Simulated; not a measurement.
# TaN (Fm-3m): optical mode 2 T1u, singlet against strain, fitted and tested on a withheld row

System: TaN (Fm-3m), 1 N and 1 Ta in the cell. From the study “TaN (Fm-3m) under biaxial strain in the (001) plane”.

Method: DFT LDA, scalar-relativistic, plane waves, PAW; PAW set soft_1. Settings shared by all rows: cutoff 420 eV, 16×16×16 k-mesh. These are harmonic frequencies at zero temperature: anharmonic shifts, linewidths and thermal expansion are left out. Spin-orbit coupling is left out, which can matter for the heavy elements here. The PAW files were made for PBE; the program adapts parts of them to the functional of the run, but their partial waves stay those of PBE, an approximation that was not tested in this session. Only the zone centre was solved, so an instability at another wavevector cannot show here.

Optical modes are counted from below at rest and tracked from member to member by their patterns, and modes that stay within 0.3 cm⁻¹ of each other stand once; labels, where given, are those at rest; the edges not held and the atoms are relaxed in each cell; all runs use 16×16×16 k points and Methfessel-Paxton smearing of 0.2 eV.

The table, with one value held back:

```
strain (%)  optical mode 2 T1u, singlet (cm⁻¹)
        -4                               349.9
        -3                                   ?
        -2                               380.8
        -1                               402.6
         0                               421.4
         1                               436.4
         2                               448.8
         3                               459.1
         4                               466.9
```

**Question.** What optical mode 2 T1u, singlet should the row at strain = -3 % hold? Fit a suitable law to the other rows.

**Law.** A mode that keeps its pattern shifts smoothly with strain, linearly at first; a cubic holds the slope and its change. In symbols, ω = c0 + c1 x + c2 x² + c3 x³, x in %, with optical mode 2 T1u, singlet in cm⁻¹.

**Fit.** Least squares on 8 rows gives c0 = 419.543, c1 = 17.352, c2 = -0.7417 and c3 = -0.17301.

```
strain (%)  computed     fit  computed − fit
        -4     349.9  349.34            0.56
        -2     380.8  383.26           -2.46
        -1     402.6  401.62            0.98
         0     421.4  419.54            1.86
         1     436.4  435.98            0.42
         2     448.8  449.90           -1.10
         3     459.1  460.25           -1.15
         4     466.9  466.01            0.89
```

At zero strain the mode shifts by 17.4 cm⁻¹, or 4.14 %, for each percent of strain.

**Prediction.** At strain = -3 % the law predicts 365.48 cm⁻¹. The computed value is 362.1 cm⁻¹, 3.38 below the prediction (0.9 % of it). The row lies between fitted rows, so this is an interpolation. The miss is 2.5 times the rms residual of the fit, 1.33.

Measured cost of this study's runs, whether or not they are used above (LDA, TaN, 2 atoms, k-mesh 16×16×16, cutoff 420 eV), all on 4 threads of Arm Neoverse V1, shared host:

| run | runs | wall time |
| --- | --- | --- |
| cell relaxation | 10 | 3.4 to 14 s each |
| DFPT phonons | 9 | 8.8 to 28 s each |

[Logs are printed without paths, hosts, clocks, repeated set-up lines and the standing remarks that a program may print on its own settings, such as how far it seeks lower states.]

[Hosts, paths, dates, database ids (printed as entryN), source tags and the programs' standing remarks are cut or masked in the printed files.]
